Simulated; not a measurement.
## Os (P6_3/mmc, 2 atoms in the cell): optical mode 2 B1g against strain, fitted and tested on a withheld row

System: Os (P6_3/mmc, 2 atoms in the cell), 2 Os in the cell. From the study “Os (P6_3/mmc, 2 atoms in the cell) under biaxial strain in the (0001) plane, that of a and b”.

Method: DFT PBEsol, scalar-relativistic, plane waves, PAW; PAW set soft_1. Settings shared by all rows: cutoff 420 eV. These are harmonic frequencies at zero temperature: anharmonic shifts, linewidths and thermal expansion are left out. Spin-orbit coupling is left out, which can matter for the heavy elements here. The PAW files were made for PBE; the program adapts parts of them to the functional of the run, but their partial waves stay those of PBE, an approximation that was not tested in this session. Only the zone centre was solved, so an instability at another wavevector cannot show here.

Optical modes are counted from below at rest and tracked from member to member by their patterns, and modes that stay within 0.3 cm⁻¹ of each other stand once; labels, where given, are those at rest; the edges not held and the atoms are relaxed in each cell; all runs use 18×18×12 k points and Methfessel-Paxton smearing of 0.2 eV.

Computed values, one withheld:

```tsv
strain (%)	optical mode 2 B1g (cm⁻¹)
-4	?
-3	217.65
-2	220.55
-1	223.06
0	225.25
1	226.97
2	228.07
3	228.56
4	228.80
```

Q: What optical mode 2 B1g should the row at strain = -4 % hold? Fit a suitable law to the other rows.

**Law.** A mode that keeps its pattern shifts smoothly with strain, linearly at first; a cubic holds the slope and its change. In symbols, ω = c0 + c1 x + c2 x² + c3 x³, x in %, with optical mode 2 B1g in cm⁻¹.

**Fit.** Least squares on 8 rows gives c0 = 225.233, c1 = 1.8927, c2 = -0.23102 and c3 = -0.0056313.

```tsv
strain (%)	computed	fit	computed − fit
-3	217.65	217.628	0.022
-2	220.55	220.569	-0.019
-1	223.06	223.115	-0.055
0	225.25	225.233	0.017
1	226.97	226.889	0.081
2	228.07	228.049	0.021
3	228.56	228.680	-0.120
4	228.80	228.747	0.053
```

At zero strain the mode shifts by 1.89 cm⁻¹, or 0.84 %, for each percent of strain.

**Prediction.** At strain = -4 % the law predicts 214.326 cm⁻¹. The computed value is 214.13 cm⁻¹, 0.196 below the prediction (0.1 % of it). The row lies beyond the fitted rows, so this is an extrapolation. The miss is 3.3 times the rms residual of the fit, 0.059.

Wall times in the study that this comes from, which may hold more runs than are used here (PBEsol, Os, 2 atoms, cutoff 420 eV), all on 4 threads of Arm Neoverse V2, shared host:

| run | k-mesh | runs | wall time |
| --- | --- | --- | --- |
| cell relaxation | 18×18×10 | 1 | 6.8 s |
| cell relaxation | 18×18×12 | 9 | 5.7 to 8 s each |
| DFPT phonons | 18×18×12 | 9 | 18 to 21 s each |

[Logs are printed without paths, hosts, clocks, repeated set-up lines and the standing remarks that a program may print on its own settings, such as how far it seeks lower states.]

[Hosts, paths, dates, database ids (printed as entryN), source tags and the programs' standing remarks are cut or masked in the printed files.]
